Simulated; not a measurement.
**Collinear magnetic orders of Cu2SeO4**

Wanted: the moments of Cu2SeO4 and the energy of each order that was tried.

Main program and level: unnamed code; PBEsol with U = 6 eV on Cu d; plane-wave spin-polarised DFT, collinear, default PAW files, self-consistent single point.

**1. Set-up**

The structure is monoclinic, space group P2_1/c (No. 14). The conventional cell has a = 6.994 Å, b = 5.937 Å, c = 10.746 Å, α = 90.00°, β = 128.17°, γ = 90.00°. Nearest to Cu lie 6 O at 1.95 to 2.47 Å. Nearest to Cu lie 4 O at 1.93 to 1.96 Å. Nearest to Cu lie 4 O at 1.93 to 1.95 Å. Nearest to Se lie 3 O at 1.70 to 1.74 Å. Nearest to O lie 1 Se at 1.70 Å and 2 Cu at 1.93 to 2.47 Å. Nearest to O lie 1 Se at 1.74 Å and 2 Cu at 1.96 to 2.01 Å. Farther neighbours and most contacts between anions are not listed.

**2. Run 1 (ferro ++++++++)**

The first start has every moment pointing the same way.

Contents of input.yaml:

```yaml
crystal:
  lattice:
    - [6.9939661468, 0.0, 0.0]
    - [0.0, 5.93728289, 0.0]
    - [-6.6400588121, 0.0, 8.448531242]
  atoms:
    - { symbol: Cu, position: [0.49176833, 0.29589843, 0.24107872], spin: 1.0 }
    - { symbol: Cu, position: [0.50823167, 0.79589843, 0.25892128], spin: 1.0 }
    - { symbol: Cu, position: [0.50823167, 0.70410157, 0.75892128], spin: 1.0 }
    - { symbol: Cu, position: [0.0, 0.5, 0.5], spin: 1.0 }
    - { symbol: Cu, position: [0.0, 0.0, 0.0], spin: 1.0 }
    - { symbol: Cu, position: [0.5, 0.0, 0.0], spin: 1.0 }
    - { symbol: Cu, position: [0.5, 0.5, 0.5], spin: 1.0 }
    - { symbol: Cu, position: [0.49176833, 0.20410157, 0.74107872], spin: 1.0 }
    - { symbol: Se, position: [0.834201, 0.07470642, 0.59911622] }
    - { symbol: Se, position: [0.165799, 0.92529358, 0.40088378] }
    - { symbol: Se, position: [0.165799, 0.57470642, 0.90088378] }
    - { symbol: Se, position: [0.834201, 0.42529358, 0.09911622] }
    - { symbol: O, position: [0.04796893, 0.28722196, 0.09943518] }
    - { symbol: O, position: [0.95203107, 0.71277804, 0.90056482] }
    - { symbol: O, position: [0.58661987, 0.06193626, 0.39864056] }
    - { symbol: O, position: [0.34561456, 0.46851555, 0.59861863] }
    - { symbol: O, position: [0.73802554, 0.21541393, 0.15783271] }
    - { symbol: O, position: [0.26197446, 0.71541393, 0.34216729] }
    - { symbol: O, position: [0.34561456, 0.03148445, 0.09861863] }
    - { symbol: O, position: [0.04796893, 0.21277804, 0.59943518] }
    - { symbol: O, position: [0.41338013, 0.93806374, 0.60135944] }
    - { symbol: O, position: [0.65438544, 0.96851555, 0.90138137] }
    - { symbol: O, position: [0.95203107, 0.78722196, 0.40056482] }
    - { symbol: O, position: [0.73802554, 0.28458607, 0.65783271] }
    - { symbol: O, position: [0.41338013, 0.56193626, 0.10135944] }
    - { symbol: O, position: [0.26197446, 0.78458607, 0.84216729] }
    - { symbol: O, position: [0.58661987, 0.43806374, 0.89864056] }
    - { symbol: O, position: [0.65438544, 0.53148445, 0.40138137] }
magnetization:
  spin_polarized: true
kpoints:
  mp_grid: { grid: [4, 4, 4] }
hamiltonian:
  xc: pbesol
  hubbard: { sites: [{ species: Cu, l: d, u_eff: 6.0 }] }
scf:
  occupations: { method: fermi_dirac, width: 0.02 }
checkpoint:
  write: ground.run
  compress: false
  write_wavefunctions: false
  write_every: 100000
```

Command:

```sh
$ dft run input.yaml --threads 32 --pin off --max-ram 92160MiB --backend cuda --events-out ev --progress --plain --runs-dir out --max-vram 78GiB
```

Numbers of over 12 decimals in the logs are rounded to 6 here.

The program printed:

```text
Cu: projections on atomic orbitals take those of the free atom [Ne] 3s2 3p6 3d10 4s1, of charge +0.00 (hamiltonian.pseudopotentials.projection_atoms); the dataset's partial waves leave at most 2.0e-6 of an orbital's norm unspanned inside its sphere
Se: projections on atomic orbitals take those of the free atom [Ar] 3d10 4s2 4p4, of charge +0.00 (hamiltonian.pseudopotentials.projection_atoms); the dataset's partial waves leave at most 2.3e-6 of an orbital's norm unspanned inside its sphere
O: projections on atomic orbitals take those of the free atom [He] 2s2 2p4, of charge +0.00 (hamiltonian.pseudopotentials.projection_atoms); the dataset's partial waves leave at most 1.9e-8 of an orbital's norm unspanned inside its sphere
Engine: dft, aarch64-unknown-linux-gnu
Pseudopotentials: kind: paw
Pseudopotential: Cu, paw, valence charge 19, recommended cutoff 420 eV (normal), Cu.paw
Pseudopotential: Se, paw, valence charge 16, recommended cutoff 420 eV (normal), Se.paw
Pseudopotential: O, paw, valence charge 6, recommended cutoff 420 eV (normal), O.paw
Functional definition: PBEsol
  exchange = pbesol_x
  correlation = pbesol_c
concurrent solve slots: 30 of 32 are kept, ahead of what memory takes: no pass of the eigensolver takes more rounds on 30
device memory: the entry about to start is reckoned to put 26.2 GiB on a device that reports 174.2 GiB free (of which the cap on the GPU budget leaves the run 78.0 GiB)
GPU FFT provider: cuFFT
GPU libraries: cuBLAS 13.8.1, cuFFT 12.4.0, cuSOLVER 12.3.2
GPU matrix products: emulated (plane waves: as basis.precision tells), large ones in fixed point in workspaces of 1.00 GiB
Crystal: 28 atoms, lattice volume = 350.827 Å³
Basis set: ecut = 420 eV, 6857 PW (Γ)
Bands: 192, of which v1, the nominal top of the filled ones, is band 156 counted from 1 (155 counted from 0)
Symmetry: 4 space group operations
Space group: P21/c (ITA 14), of the structure as read, at distance tolerance 7.1e-5 Å
Magnetic group: BNS 14.75 (UNI 82), of the structure as read, at distance tolerance 7.1e-5 Å
k-points: 30 of 64
Non-local potential: Cu, projectors of the file, l = 0: 3, l = 1: 2, l = 2: 3, l = 3: 1
Non-local potential: Se, projectors of the file, l = 0: 2, l = 1: 2, l = 2: 3, l = 3: 1
Non-local potential: O, projectors of the file, l = 0: 2, l = 1: 2, l = 2: 1
PAW form: soft (Blöchl's): semilocal exchange-correlation on the pseudo side does not see the compensation charge
PAW frozen core: Cu, regenerated for the run's functional, and the local potential with it (the file was generated under x = pbe(κ = 0.804, μ = 0.219515), c = pbe(β = 0.066725))
PAW frozen core: Se, regenerated for the run's functional, and the local potential with it (the file was generated under x = pbe(κ = 0.804, μ = 0.219515), c = pbe(β = 0.066725))
PAW frozen core: O, regenerated for the run's functional, and the local potential with it (the file was generated under x = pbe(κ = 0.804, μ = 0.219515), c = pbe(β = 0.066725))
PAW one-centre angular grid: Cu, 590 points (default); XC on 64 Gauss nodes
PAW one-centre angular grid: Se, 590 points (default); XC on 64 Gauss nodes
PAW one-centre angular grid: O, 110 points (default); XC on 64 Gauss nodes
Initial density: superposition of atomic densities (chi_scale 0.1, normalization cell, long waves kept (reshape's long-wave potential 0.37 eV rms))
Starting moments: Σ|m| = 8 μB on 8 of 28 sites
Initial wavefunctions: pseudopotential atomic-orbital guess
GPU buffer pool allocated for 138240 grid points (all kernels)
GPU transforms: local potential and band sums: pruned to the plane-wave sphere, on 48×40×72
Functional: x = pbesol(κ = 0.804, μ = 0.123457), c = pbesol(β = 0.046)
SCF iter   1: F=—  HF=-83386.561103 eV  |F-HF|=—  |Δ(HF+E_count)|=         —  Δρ=1.59e-1 (↑5.30e-2 ↓1.59e-1)  dr2=2.05e2  dr2_m=1.69e1  M=0.060 μB ∫|m|=0.529 μB  β_m=0.30  ethr=3.10e-3  ⟨swp⟩=5.8  Hψ=41333  notcnv=0  defer=83
preconditioner: auto → Resta (q_TF=auto, 2.675 Å⁻¹)  ε∞=4.7  [insulator: Δε(μ)=0.087 eV  Ē_g=14.792 eV  σ=0.020 eV  W_gap=0.59  n_scr=114 (ndim 8)  ℏωp=28.6 eV  f_vac=0.086  D(μ)=2.41/eV (n_scr^D=6)  ε∞_Penn≈4.7]
spin=Collinear: Resta preconditioning applied to the charge; magnetization (m = ρ↑ − ρ↓) channel mixes plain (no charge-response kernel on spin).
SCF iter   2: F=—  HF=-83352.969220 eV  |F-HF|=—  |Δ(HF+E_count)|=    3.36e1  Δρ=5.56e-2 (↑4.81e-2 ↓5.56e-2)  dr2=2.51e1  dr2_m=5.41e0  M=2.020 μB ∫|m|=2.189 μB  β_m=0.30  ethr=3.10e-3  ⟨swp⟩=3.0  Hψ=23247  notcnv=0  defer=1843
preconditioner: auto → Kerker (q_TF=auto, 2.675 Å⁻¹)  [metal: Δε(μ)=0.003 eV  Ē_g=13.398 eV  σ=0.020 eV  W_gap=0.04  n_scr=114 (ndim 8)  ℏωp=28.6 eV  f_vac=0.088  D(μ)=15.60/eV (n_scr^D=134)]
spin=Collinear: Kerker preconditioning applied to the charge; magnetization (m = ρ↑ − ρ↓) channel mixes plain (no charge-response kernel on spin).
SCF iter   3: F=—  HF=-83348.575900 eV  |F-HF|=—  |Δ(HF+E_count)|=    4.39e0  Δρ=3.37e-2 (↑3.24e-2 ↓3.37e-2)  dr2=1.02e1  dr2_m=2.09e0  M=3.101 μB ∫|m|=3.206 μB  β_m=0.30  ethr=3.10e-3  ⟨swp⟩=2.8  Hψ=18624  notcnv=0  defer=1612
SCF iter   4: F=—  HF=-83347.128950 eV  |F-HF|=—  |Δ(HF+E_count)|=    1.45e0  Δρ=2.76e-2 (↑2.76e-2 ↓2.21e-2)  dr2=4.23e0  dr2_m=9.10e-1  M=3.073 μB ∫|m|=3.201 μB  β_m=0.30  ethr=3.10e-3  ⟨swp⟩=2.7  Hψ=17107  notcnv=0  defer=1607
SCF iter   5: F=—  HF=-83347.576626 eV  |F-HF|=—  |Δ(HF+E_count)|=   4.48e-1  Δρ=1.80e-2 (↑1.80e-2 ↓1.60e-2)  dr2=1.79e0  dr2_m=2.68e-1  M=4.716 μB ∫|m|=4.813 μB  β_m=0.30  ethr=1.36e-3  ⟨swp⟩=2.7  Hψ=16208  notcnv=0  defer=1615
SCF iter   6: F=—  HF=-83348.006719 eV  |F-HF|=—  |Δ(HF+E_count)|=   4.30e-1  Δρ=1.17e-2 (↑7.10e-3 ↓1.17e-2)  dr2=3.88e-1  dr2_m=1.90e-1  M=4.955 μB ∫|m|=5.064 μB  β_m=0.30  ethr=5.73e-4  ⟨swp⟩=2.0  Hψ=16491  notcnv=0  defer=1617
SCF iter   7: F=—  HF=-83348.280036 eV  |F-HF|=—  |Δ(HF+E_count)|=   2.73e-1  Δρ=1.71e-2 (↑1.16e-2 ↓1.71e-2)  dr2=4.41e-1  dr2_m=5.71e-1  M=6.365 μB ∫|m|=6.478 μB  β_m=1.00  ethr=1.24e-4  ⟨swp⟩=2.8  Hψ=17527  notcnv=0  defer=1725
SCF iter   8: F=—  HF=-83348.571439 eV  |F-HF|=—  |Δ(HF+E_count)|=   2.91e-1  Δρ=8.86e-3 (↑8.86e-3 ↓7.43e-3)  dr2=7.46e-2  dr2_m=1.86e-1  M=7.477 μB ∫|m|=7.648 μB  β_m=1.00  ethr=1.24e-4  ⟨swp⟩=2.5  Hψ=16027  notcnv=0  defer=1726
SCF iter   9: F=—  HF=-83349.019006 eV  |F-HF|=—  |Δ(HF+E_count)|=   4.48e-1  Δρ=5.37e-3 (↑5.16e-3 ↓5.37e-3)  dr2=7.49e-2  dr2_m=7.03e-2  M=7.971 μB ∫|m|=8.196 μB  β_m=1.00  ethr=2.39e-5  ⟨swp⟩=2.2  Hψ=20751  notcnv=0  defer=1738
SCF iter  10: F=—  HF=-83349.363297 eV  |F-HF|=—  |Δ(HF+E_count)|=   3.44e-1  Δρ=2.29e-3 (↑2.29e-3 ↓2.09e-3)  dr2=3.40e-2  dr2_m=1.76e-3  M=7.999 μB ∫|m|=8.257 μB  β_m=0.30  ethr=2.39e-5  ⟨swp⟩=2.6  Hψ=19185  notcnv=0  defer=1738
[...]
spin-set hold released at iteration 10 (site moments contracting): the magnetisation degrees of freedom join the quasi-Newton model from the next iteration; the mixer history was flushed
[...]
SCF iter  16: F=—  HF=-83350.148572 eV  |F-HF|=—  |Δ(HF+E_count)|=   2.05e-3  Δρ=3.06e-4 (↑2.14e-4 ↓3.06e-4)  dr2=8.42e-4  dr2_m=1.66e-5  M=8.000 μB ∫|m|=8.335 μB  β_m=0.77  ethr=9.00e-7  ⟨swp⟩=2.0  Hψ=15412  notcnv=0  defer=1738
SCF iter  17: F=—  HF=-83350.147539 eV  |F-HF|=—  |Δ(HF+E_count)|=   1.03e-3  Δρ=2.55e-4 (↑1.22e-4 ↓2.55e-4)  dr2=3.86e-4  dr2_m=2.01e-5  M=8.000 μB ∫|m|=8.335 μB  β_m=0.65  ethr=2.70e-7  ⟨swp⟩=2.0  Hψ=19431  notcnv=0  defer=1738
SCF iter  18: F=—  HF=-83350.146200 eV  |F-HF|=—  |Δ(HF+E_count)|=   1.34e-3  Δρ=1.15e-4 (↑5.71e-5 ↓1.15e-4)  dr2=1.31e-4  dr2_m=5.77e-6  M=8.000 μB ∫|m|=8.336 μB  β_m=0.81  ethr=1.24e-7  ⟨swp⟩=2.0  Hψ=14499  notcnv=0  defer=1738
SCF iter  19: F=—  HF=-83350.145661 eV  |F-HF|=—  |Δ(HF+E_count)|=   5.39e-4  Δρ=5.21e-5 (↑3.60e-5 ↓5.21e-5)  dr2=3.93e-5  dr2_m=5.12e-7  M=8.000 μB ∫|m|=8.335 μB  β_m=0.86  ethr=4.19e-8  ⟨swp⟩=2.0  Hψ=15281  notcnv=0  defer=1738
SCF iter  20: F=—  HF=-83350.147518 eV  |F-HF|=—  |Δ(HF+E_count)|=   1.86e-3  Δρ=2.34e-5 (↑1.48e-5 ↓2.34e-5)  dr2=4.15e-6  dr2_m=3.41e-7  M=8.000 μB ∫|m|=8.336 μB  β_m=0.84  ethr=1.26e-8  ⟨swp⟩=2.0  Hψ=14988  notcnv=0  defer=1738
SCF iter  21: F=—  HF=-83350.147519 eV  |F-HF|=—  |Δ(HF+E_count)|=   1.19e-6  Δρ=3.22e-5 (↑9.86e-6 ↓3.22e-5)  dr2=4.75e-6  dr2_m=4.64e-7  M=8.000 μB ∫|m|=8.336 μB  β_m=0.85  ethr=1.33e-9  ⟨swp⟩=2.0  Hψ=19069  notcnv=0  defer=1738
SCF iter  22: F=—  HF=-83350.147519 eV  |F-HF|=—  |Δ(HF+E_count)|=   5.42e-8  Δρ=1.33e-5 (↑8.68e-6 ↓1.33e-5)  dr2=1.32e-6  dr2_m=4.10e-8  M=8.000 μB ∫|m|=8.336 μB  β_m=0.73  ethr=1.33e-9  ⟨swp⟩=2.0  Hψ=19021  notcnv=0  defer=1738
SCF iter  23: F=—  HF=-83350.147519 eV  |F-HF|=—  |Δ(HF+E_count)|=   2.20e-7  Δρ=7.39e-6 (↑3.59e-6 ↓7.39e-6)  dr2=2.80e-7  dr2_m=1.92e-8  M=8.000 μB ∫|m|=8.336 μB  β_m=0.66  ethr=4.22e-10  ⟨swp⟩=2.0  Hψ=19056  notcnv=0  defer=1738
SCF iter  24: F=—  HF=-83350.147519 eV  |F-HF|=—  |Δ(HF+E_count)|=   1.42e-8  Δρ=4.05e-6 (↑1.90e-6 ↓4.05e-6)  dr2=1.01e-7  dr2_m=7.17e-9  M=8.000 μB ∫|m|=8.336 μB  β_m=0.76  ethr=8.99e-11  ⟨swp⟩=2.0  Hψ=19141  notcnv=0  defer=1738
SCF iter  25: F=-83350.147519 eV  HF=-83350.147519 eV  |F-HF|=5.27e-8  |Δ(HF+E_count)|=   3.30e-8  Δρ=3.96e-6 (↑1.79e-6 ↓3.96e-6)  dr2=8.01e-8  dr2_m=5.68e-9  M=8.000 μB ∫|m|=8.336 μB  ethr=3.21e-11  ⟨swp⟩=2.1  Hψ=21177  notcnv=0
SCF 1 converged in 25 iterations: F = -83350.147519 eV  dr2 = 8.01e-8
  greatest PAW one-centre occupation: 1.000 electrons in one spin orbital (limit 2), on the Cu atom at site 7 (counted from 0), in its partial waves of l = 0
SCF converged after 25 iterations
Magnetization: 8.0000 μB (160.0000 up, 152.0000 down)
Absolute magnetization: 8.2361 μB (∫|ρ↑−ρ↓|, with the PAW one-centre terms)
Spin contamination: 0.0119 ħ² per cell (⟨S²⟩ above its minimum at these occupations)
Per-site moments (μB) at R_I (Å): [(0.650333, 0.803685), (0.650333, 0.803685), (0.650333, 0.803685), (0.616782, 0.795528), (0.616782, 0.795528), (0.611596, 0.797521), (0.611596, 0.797521), (0.650333, 0.803685), (0.00872225, 0.702581), (0.00872225, 0.702581), (0.00872225, 0.702581), (0.00872225, 0.702581), (0.072812, 0.702581), (0.072812, 0.702581), (0.119276, 0.718600), (0.335711, 0.797521), (0.082350, 0.705828), (0.082350, 0.705828), (0.335711, 0.797521), (0.072812, 0.702581), (0.119276, 0.718600), (0.335711, 0.797521), (0.072812, 0.702581), (0.082350, 0.705828), (0.119276, 0.718600), (0.082350, 0.705828), (0.119276, 0.718600), (0.335711, 0.797521)]
Free energy (F): -83350.147519 eV
Harris-Foulkes:  -83350.147519 eV  (|F-HF|=5.27e-8)
Internal energy: -83350.147519 eV  (E = F + TS)
E sigma→0 (E₀):  -83350.147519 eV
Fermi energy:    8.262034 eV
--- Per-component energies (eV) ---
  E_band       = -6013.202613
  E_kinetic    = 5624.406492
  E_local      = -59190.111404  (includes V_loc(G=0)·N_el)
  E_nonlocal   = 1574.429145
  E_hartree    = 26134.664750
  E_xc         = -2266.332430
  E_vxc        = -2778.962036  (∫ρ·V_xc dr)
  E_hubbard    = 7.205900  (on-site DFT+U / exact-exchange correction)
  E_vhub       = -210.092423  (the Hubbard potential's part of the band-sum identity)
  E_paw        = -22926.350414  (= ΣΔE_a)
  E_vpaw       = -3302.297177  (= ΣTr[D̂ρ^β])
  E_aug_tail   = 0.039438  (compensation charges beyond the density's cutoff)
  E_ewald      = -32314.347021
  E_core_change = 6.248026  (= ΣΔE_core)
  E_smearing   = -0.000000  (= −TS)
  E_closure    = -0.000000  (closes the sum)
  Σ components = -83350.147519   (vs F -83350.147519, Δ=0.00e0)
Occupation matrices written to <dir>
```

It took 5.2 s on 1 × NVIDIA GB200 with 32 threads of Arm Neoverse V2, shared host; peak memory 1.7 GiB; 66 s of CPU time.

Site moment by element, in μB:

```tsv
element	atoms	mean	spread (r.m.s.)	least	largest
Cu	8	0.632	0.018	0.612	0.650
Se	4	0.009	0.000	0.009	0.009
O	16	0.153	0.107	0.073	0.336
```

The atoms farthest from the mean of their element:

```tsv
atom	x, y, z (Å)	site moment (μB)
O28	1.91, 3.16, 3.39	0.336
O22	-1.41, 5.75, 7.62	0.336
O19	1.76, 0.19, 0.83	0.336
O16	-1.56, 2.78, 5.06	0.336
O23	4.00, 4.67, 3.38	0.073
O20	-3.64, 1.26, 5.06	0.073
O13	-0.32, 1.71, 0.84	0.073
O14	0.68, 4.23, 7.61	0.073
```

The run ends ferromagnetic, with moments up to 0.650 μB.

(Part 1 of 4 ends here.)

[Logs and program files are shortened in this print: banners, set-up blocks, solver, clock and traceback lines can be left out without a mark of their own.]

[Logs are printed without paths, hosts, clocks, repeated set-up lines and the standing remarks that a program may print on its own settings, such as how far it seeks lower states.]

[Hosts, paths, dates, database ids (printed as entryN), source tags and the programs' standing remarks are cut or masked in the printed files.]

[Where a cell is said to come from a database of computed structures, the database is the Materials Project.]
